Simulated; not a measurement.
# Preparing Cs2S (Pnma) as a host crystal, part 2 of 3

Aim: the runs on the perfect crystal Cs2S (Pnma) that a defect calculation needs first.

Plane-wave PAW DFT, LDA; single point of the host's primitive cell on a dense mesh (the session's first sound run).

So far: Set-up; Primitive cell on a dense mesh; Self-consistent run.

## (4) Defect free supercell relaxed from its symmetric sites

This cell, the one that will hold the defects, is built from the relaxed host. Its coarser k-points can move the atoms a little, so it is relaxed from the symmetric sites, as the reference for the test of stability.

This step: plane-wave PAW DFT, LDA; relaxation of the defect-free supercell from its symmetric sites.

pristine.symmetric/input.yaml reads:

```yaml
crystal:
  lattice:
    - [16.4856420288, 0.0, 0.0]
    - [0.0, 15.5588666121, 0.0]
    - [0.0, 0.0, 20.2160649922]
  atoms:
    - { symbol: Cs, position: [0.2352738724, 0.25, 0.162412679] }
    - { symbol: Cs, position: [0.2647261276, 0.0833333333, 0.337587321] }
    - { symbol: Cs, position: [0.4852738724, 0.25, 0.087587321] }
    - { symbol: Cs, position: [0.0147261276, 0.0833333333, 0.412412679] }
    - { symbol: Cs, position: [0.176807722, 0.25, 0.4638394548] }
    - { symbol: Cs, position: [0.323192278, 0.0833333333, 0.0361605452] }
    - { symbol: Cs, position: [0.426807722, 0.25, 0.2861605452] }
    - { symbol: Cs, position: [0.073192278, 0.0833333333, 0.2138394548] }
    - { symbol: S, position: [0.1289446457, 0.25, 0.3061960218] }
    - { symbol: S, position: [0.3710553543, 0.0833333333, 0.1938039782] }
    - { symbol: S, position: [0.3789446457, 0.25, 0.4438039782] }
    - { symbol: S, position: [0.1210553543, 0.0833333333, 0.0561960218] }
    - { symbol: Cs, position: [0.2352738724, 0.25, 0.662412679] }
    - { symbol: Cs, position: [0.2647261276, 0.0833333333, 0.837587321] }
    - { symbol: Cs, position: [0.4852738724, 0.25, 0.587587321] }
    - { symbol: Cs, position: [0.0147261276, 0.0833333333, 0.912412679] }
    - { symbol: Cs, position: [0.176807722, 0.25, 0.9638394548] }
    - { symbol: Cs, position: [0.323192278, 0.0833333333, 0.5361605452] }
    - { symbol: Cs, position: [0.426807722, 0.25, 0.7861605452] }
    - { symbol: Cs, position: [0.073192278, 0.0833333333, 0.7138394548] }
    - { symbol: S, position: [0.1289446457, 0.25, 0.8061960218] }
    - { symbol: S, position: [0.3710553543, 0.0833333333, 0.6938039782] }
    - { symbol: S, position: [0.3789446457, 0.25, 0.9438039782] }
    - { symbol: S, position: [0.1210553543, 0.0833333333, 0.5561960218] }
    - { symbol: Cs, position: [0.2352738724, 0.5833333333, 0.162412679] }
    - { symbol: Cs, position: [0.2647261276, 0.4166666667, 0.337587321] }
    - { symbol: Cs, position: [0.4852738724, 0.5833333333, 0.087587321] }
    - { symbol: Cs, position: [0.0147261276, 0.4166666667, 0.412412679] }
    - { symbol: Cs, position: [0.176807722, 0.5833333333, 0.4638394548] }
    - { symbol: Cs, position: [0.323192278, 0.4166666667, 0.0361605452] }
[... 108 atom lines left out ...]
    - { symbol: Cs, position: [0.926807722, 0.9166666667, 0.7861605452] }
    - { symbol: Cs, position: [0.573192278, 0.75, 0.7138394548] }
    - { symbol: S, position: [0.6289446457, 0.9166666667, 0.8061960218] }
    - { symbol: S, position: [0.8710553543, 0.75, 0.6938039782] }
    - { symbol: S, position: [0.8789446457, 0.9166666667, 0.9438039782] }
    - { symbol: S, position: [0.6210553543, 0.75, 0.5561960218] }
basis:
  ecutwfc: 420
  xc_grid: 2
hamiltonian:
  xc: lda
kpoints:
  mp_grid: { grid: [1, 1, 1] }
scf:
  occupations: { method: fermi_dirac, width: 0.01 }
  max_iter: 80
output:
  forces: true
relax:
  f_tol: 0.01
  max_steps: 60
  escape_saddle: false
checkpoint:
  write: "../pristine.symmetric.run"
  compress: false
  write_wavefunctions: false
  write_every: 100000
```

The run is started by

```bash
dft run input.yaml --threads 4 --pin off --max-ram 15073MiB --backend cpu --events-out ev --progress --plain --runs-dir out
```

Numbers of over 12 decimals in the logs are rounded to 6 here.

Output:

```text
[... repeated set-up lines and file paths are left out, and long positions are rounded to six places ...]
[...]
Crystal: 144 atoms, lattice volume = 5185.378 Å³
Basis set: ecut = 420 eV, 101271 PW (Γ), exchange–correlation on 240×216×288 points (8 copies of the dense FFT grid, shifted against one another)
Bands: 720, of which v1, the nominal top of the filled ones, is band 576 counted from 1 (575 counted from 0)
Symmetry: 96 space group operations
[...]
k-points: 1
[...]
SCF iter   1: F=—  HF=-570368.040733 eV  |F-HF|=—  |Δ(HF+E_count)|=         —  Δρ=4.67e-3  dr2=1.87e0  ethr=1.77e-3  ⟨swp⟩=11.0  Hψ=4043  notcnv=0  defer=42
[...]
SCF iter   6: F=-570367.539863 eV  HF=-570367.539863 eV  |F-HF|=7.96e-8  |Δ(HF+E_count)|=   1.53e-5  Δρ=2.78e-6  dr2=5.83e-7  ethr=2.17e-10  ⟨swp⟩=4.0  Hψ=2017  notcnv=0
SCF 1 converged in 6 iterations: F = -570367.539863 eV  dr2 = 5.83e-7
[...]
relax step   1: F+E_penalty+E_count = -570367.53986322 eV  Δ(F+E_penalty+E_count) = +0.000e0 eV  max|allowed force component| = 4.216e-3 eV/Å  Δτ_max = 0.0000 Å  (6 SCF iters, dr2 threshold 2.50e-6 eV, accepted)
[...]
iter 1 solved again at ethr=5.08e-11 eV; its pass at ethr=3.10e-3 eV (dr2=5.85e-7 eV) is discarded
[...]
SCF iter   3: F=-570367.539863 eV  HF=-570367.539863 eV  |F-HF|=6.98e-10  |Δ(HF+E_count)|=   1.01e-7  Δρ=3.91e-7  dr2=1.41e-8  ethr=8.68e-12  ⟨swp⟩=4.0  Hψ=1877  notcnv=0
SCF 2 converged in 3 iterations: F = -570367.539863 eV  dr2 = 1.41e-8
relax step   2: F+E_penalty+E_count = -570367.53986333 eV  Δ(F+E_penalty+E_count) = -1.115e-7 eV  max|allowed force component| = 4.222e-3 eV/Å  Δτ_max = 0.0000 Å  (3 SCF iters, accepted)
SCF converged after 3 iterations
Free energy (F): -570367.539863 eV
[...]
Internal energy: -570367.539863 eV  (E = F + TS)
E sigma→0 (E₀):  -570367.539863 eV
Fermi energy:    6.864003 eV
[...]
--- Forces (eV/Å), atoms counted from 1 ---
  atom   1  Cs     0.00230285    -0.00000000     0.00188987
  atom   2  Cs    -0.00230285     0.00000000    -0.00188987
  atom   3  Cs     0.00230285    -0.00000000    -0.00188987
  atom   4  Cs    -0.00230285     0.00000000     0.00188987
  atom   5  Cs     0.00422213    -0.00000000     0.00268046
  atom   6  Cs    -0.00422213    -0.00000000    -0.00268046
  atom   7  Cs     0.00422213     0.00000000    -0.00268046
  atom   8  Cs    -0.00422213    -0.00000000     0.00268046
  atom   9  S      0.00145200     0.00000000    -0.00082346
  atom  10  S     -0.00145200    -0.00000000     0.00082346
  atom  11  S      0.00145200    -0.00000000     0.00082346
  atom  12  S     -0.00145200     0.00000000    -0.00082346
  atom  13  Cs     0.00230285     0.00000000     0.00188987
  atom  14  Cs    -0.00230285    -0.00000000    -0.00188987
  atom  15  Cs     0.00230285     0.00000000    -0.00188987
  atom  16  Cs    -0.00230285    -0.00000000     0.00188987
  atom  17  Cs     0.00422213    -0.00000000     0.00268046
  atom  18  Cs    -0.00422213    -0.00000000    -0.00268046
  atom  19  Cs     0.00422213     0.00000000    -0.00268046
  atom  20  Cs    -0.00422213    -0.00000000     0.00268046
  atom  21  S      0.00145200     0.00000000    -0.00082346
  atom  22  S     -0.00145200    -0.00000000     0.00082346
  atom  23  S      0.00145200    -0.00000000     0.00082346
  atom  24  S     -0.00145200     0.00000000    -0.00082346
  atom  25  Cs     0.00230285     0.00000000     0.00188987
  atom  26  Cs    -0.00230285    -0.00000000    -0.00188987
  atom  27  Cs     0.00230285    -0.00000000    -0.00188987
  atom  28  Cs    -0.00230285    -0.00000000     0.00188987
  atom  29  Cs     0.00422213    -0.00000000     0.00268046
  atom  30  Cs    -0.00422213     0.00000000    -0.00268046
  atom  31  Cs     0.00422213     0.00000000    -0.00268046
  atom  32  Cs    -0.00422213    -0.00000000     0.00268046
  atom  33  S      0.00145200     0.00000000    -0.00082346
  atom  34  S     -0.00145200    -0.00000000     0.00082346
  atom  35  S      0.00145200     0.00000000     0.00082346
  atom  36  S     -0.00145200     0.00000000    -0.00082346
  atom  37  Cs     0.00230285    -0.00000000     0.00188987
  atom  38  Cs    -0.00230285     0.00000000    -0.00188987
  atom  39  Cs     0.00230285    -0.00000000    -0.00188987
  atom  40  Cs    -0.00230285    -0.00000000     0.00188987
[...]
atom 133  Cs     0.00230285    -0.00000000     0.00188987
  atom 134  Cs    -0.00230285    -0.00000000    -0.00188987
  atom 135  Cs     0.00230285    -0.00000000    -0.00188987
  atom 136  Cs    -0.00230285    -0.00000000     0.00188987
  atom 137  Cs     0.00422213    -0.00000000     0.00268046
  atom 138  Cs    -0.00422213     0.00000000    -0.00268046
  atom 139  Cs     0.00422213     0.00000000    -0.00268046
  atom 140  Cs    -0.00422213    -0.00000000     0.00268046
  atom 141  S      0.00145200     0.00000000    -0.00082346
  atom 142  S     -0.00145200    -0.00000000     0.00082346
  atom 143  S      0.00145200    -0.00000000     0.00082346
  atom 144  S     -0.00145200    -0.00000000    -0.00082346
  max |Σ_I F_I| component: 3.77e-17 eV/Å
--- Relaxed structure (2 steps of the walk, 2 accepted, 0 SCFs on fresh bases) ---
  F+E_penalty+E_count = -570367.53986333 eV   max|allowed force component| = 4.222e-3 eV/Å
  atoms:
    - { symbol: Cs, position: [0.235274, 0.250000, 0.162413] }
    - { symbol: Cs, position: [0.2647261276, 0.083333, 0.337587] }
    - { symbol: Cs, position: [0.4852738724, 0.250000, 0.087587] }
    - { symbol: Cs, position: [0.0147261276, 0.083333, 0.412413] }
    - { symbol: Cs, position: [0.176808, 0.250000, 0.463839] }
    - { symbol: Cs, position: [0.323192278, 0.083333, 0.036161] }
    - { symbol: Cs, position: [0.426808, 0.250000, 0.286161] }
    - { symbol: Cs, position: [0.073192278, 0.083333, 0.213839] }
    - { symbol: S, position: [0.128945, 0.250000, 0.306196] }
    - { symbol: S, position: [0.3710553543, 0.083333, 0.193804] }
    - { symbol: S, position: [0.378945, 0.250000, 0.443804] }
    - { symbol: S, position: [0.121055, 0.083333, 0.056196] }
    - { symbol: Cs, position: [0.235274, 0.250000, 0.662413] }
    - { symbol: Cs, position: [0.2647261276, 0.083333, 0.837587] }
    - { symbol: Cs, position: [0.4852738724, 0.250000, 0.587587] }
    - { symbol: Cs, position: [0.0147261276, 0.083333, 0.912413] }
    - { symbol: Cs, position: [0.176808, 0.250000, 0.963839] }
    - { symbol: Cs, position: [0.323192278, 0.083333, 0.536161] }
    - { symbol: Cs, position: [0.426808, 0.250000, 0.786161] }
    - { symbol: Cs, position: [0.073192278, 0.083333, 0.713839] }
    - { symbol: S, position: [0.128945, 0.250000, 0.806196] }
    - { symbol: S, position: [0.3710553543, 0.083333, 0.693804] }
    - { symbol: S, position: [0.378945, 0.250000, 0.943804] }
    - { symbol: S, position: [0.121055, 0.083333, 0.5561960218] }
    - { symbol: Cs, position: [0.235274, 0.583333, 0.162413] }
    - { symbol: Cs, position: [0.2647261276, 0.416667, 0.337587] }
    - { symbol: Cs, position: [0.4852738724, 0.583333, 0.087587] }
    - { symbol: Cs, position: [0.0147261276, 0.416667, 0.412413] }
    - { symbol: Cs, position: [0.176808, 0.583333, 0.463839] }
    - { symbol: Cs, position: [0.323192278, 0.416667, 0.036161] }
    - { symbol: Cs, position: [0.426808, 0.583333, 0.286161] }
    - { symbol: Cs, position: [0.073192278, 0.416667, 0.213839] }
    - { symbol: S, position: [0.128945, 0.583333, 0.306196] }
    - { symbol: S, position: [0.3710553543, 0.416667, 0.193804] }
    - { symbol: S, position: [0.378945, 0.583333, 0.443804] }
    - { symbol: S, position: [0.121055, 0.416667, 0.056196] }
    - { symbol: Cs, position: [0.235274, 0.583333, 0.662413] }
    - { symbol: Cs, position: [0.2647261276, 0.416667, 0.837587] }
    - { symbol: Cs, position: [0.4852738724, 0.583333, 0.587587] }
    - { symbol: Cs, position: [0.0147261276, 0.416667, 0.912413] }
    - { symbol: Cs, position: [0.176808, 0.583333, 0.963839] }
    - { symbol: Cs, position: [0.323192278, 0.416667, 0.536161] }
    - { symbol: Cs, position: [0.426808, 0.583333, 0.786161] }
    - { symbol: Cs, position: [0.073192278, 0.416667, 0.713839] }
    - { symbol: S, position: [0.128945, 0.583333, 0.806196] }
    - { symbol: S, position: [0.3710553543, 0.416667, 0.693804] }
    - { symbol: S, position: [0.378945, 0.583333, 0.943804] }
    - { symbol: S, position: [0.121055, 0.416667, 0.5561960218] }
    - { symbol: Cs, position: [0.235274, 0.916667, 0.162413] }
    - { symbol: Cs, position: [0.2647261276, 0.750000, 0.337587] }
    - { symbol: Cs, position: [0.4852738724, 0.916667, 0.087587] }
    - { symbol: Cs, position: [0.0147261276, 0.750000, 0.412413] }
    - { symbol: Cs, position: [0.176808, 0.916667, 0.463839] }
    - { symbol: Cs, position: [0.323192278, 0.750000, 0.036161] }
    - { symbol: Cs, position: [0.426808, 0.916667, 0.286161] }
    - { symbol: Cs, position: [0.073192278, 0.750000, 0.213839] }
    - { symbol: S, position: [0.128945, 0.916667, 0.306196] }
    - { symbol: S, position: [0.3710553543, 0.750000, 0.193804] }
    - { symbol: S, position: [0.378945, 0.916667, 0.443804] }
    - { symbol: S, position: [0.121055, 0.750000, 0.056196] }
[...]
- { symbol: S, position: [0.128945, 0.916667, 0.806196] }
    - { symbol: S, position: [0.3710553543, 0.750000, 0.693804] }
    - { symbol: S, position: [0.378945, 0.916667, 0.943804] }
    - { symbol: S, position: [0.121055, 0.750000, 0.5561960218] }
[...]
- { symbol: S, position: [0.628945, 0.250000, 0.306196] }
    - { symbol: S, position: [0.871055, 0.083333, 0.193804] }
    - { symbol: S, position: [0.878945, 0.250000, 0.443804] }
    - { symbol: S, position: [0.6210553543, 0.083333, 0.056196] }
[...]
- { symbol: S, position: [0.628945, 0.250000, 0.806196] }
    - { symbol: S, position: [0.871055, 0.083333, 0.693804] }
    - { symbol: S, position: [0.878945, 0.250000, 0.943804] }
    - { symbol: S, position: [0.6210553543, 0.083333, 0.5561960218] }
[...]
- { symbol: S, position: [0.628945, 0.583333, 0.306196] }
    - { symbol: S, position: [0.871055, 0.416667, 0.193804] }
    - { symbol: S, position: [0.878945, 0.583333, 0.443804] }
    - { symbol: S, position: [0.6210553543, 0.416667, 0.056196] }
[...]
- { symbol: S, position: [0.628945, 0.583333, 0.806196] }
    - { symbol: S, position: [0.871055, 0.416667, 0.693804] }
    - { symbol: S, position: [0.878945, 0.583333, 0.943804] }
    - { symbol: S, position: [0.6210553543, 0.416667, 0.5561960218] }
[...]
- { symbol: Cs, position: [0.676808, 0.916667, 0.463839] }
    - { symbol: Cs, position: [0.823192, 0.750000, 0.036161] }
    - { symbol: Cs, position: [0.926808, 0.916667, 0.286161] }
    - { symbol: Cs, position: [0.573192278, 0.750000, 0.213839] }
    - { symbol: S, position: [0.628945, 0.916667, 0.306196] }
    - { symbol: S, position: [0.871055, 0.750000, 0.193804] }
    - { symbol: S, position: [0.878945, 0.916667, 0.443804] }
    - { symbol: S, position: [0.6210553543, 0.750000, 0.056196] }
    - { symbol: Cs, position: [0.7352738724, 0.916667, 0.662413] }
    - { symbol: Cs, position: [0.764726, 0.750000, 0.837587] }
    - { symbol: Cs, position: [0.985274, 0.916667, 0.587587] }
    - { symbol: Cs, position: [0.514726, 0.750000, 0.912413] }
    - { symbol: Cs, position: [0.676808, 0.916667, 0.963839] }
    - { symbol: Cs, position: [0.823192, 0.750000, 0.536161] }
    - { symbol: Cs, position: [0.926808, 0.916667, 0.786161] }
    - { symbol: Cs, position: [0.573192278, 0.750000, 0.713839] }
    - { symbol: S, position: [0.628945, 0.916667, 0.806196] }
    - { symbol: S, position: [0.871055, 0.750000, 0.693804] }
    - { symbol: S, position: [0.878945, 0.916667, 0.943804] }
    - { symbol: S, position: [0.6210553543, 0.750000, 0.5561960218] }
```

Run time: 2.4 min. Hardware: 4 threads of Arm Neoverse V2, shared host; peak memory 7.1 GiB.

No atom moved by 0.005 Å in the relaxation.

(Continued in part 3 of 3.)

[Logs are printed without paths, hosts, clocks, repeated set-up lines and the standing remarks that a program may print on its own settings, such as how far it seeks lower states.]

[Hosts, paths, dates, database ids (printed as entryN), source tags and the programs' standing remarks are cut or masked in the printed files.]

[Runs of the host that timed out are not shown.]

[For some hosts the program warned that the k-mesh of the response run may be too coarse for force constants and the static dielectric constant; such warnings are not always shown.]

[The program warned that the k-mesh of a response run behind this text may be too coarse: force constants, and the static dielectric constant and all else formed from them, are not shown converged.]
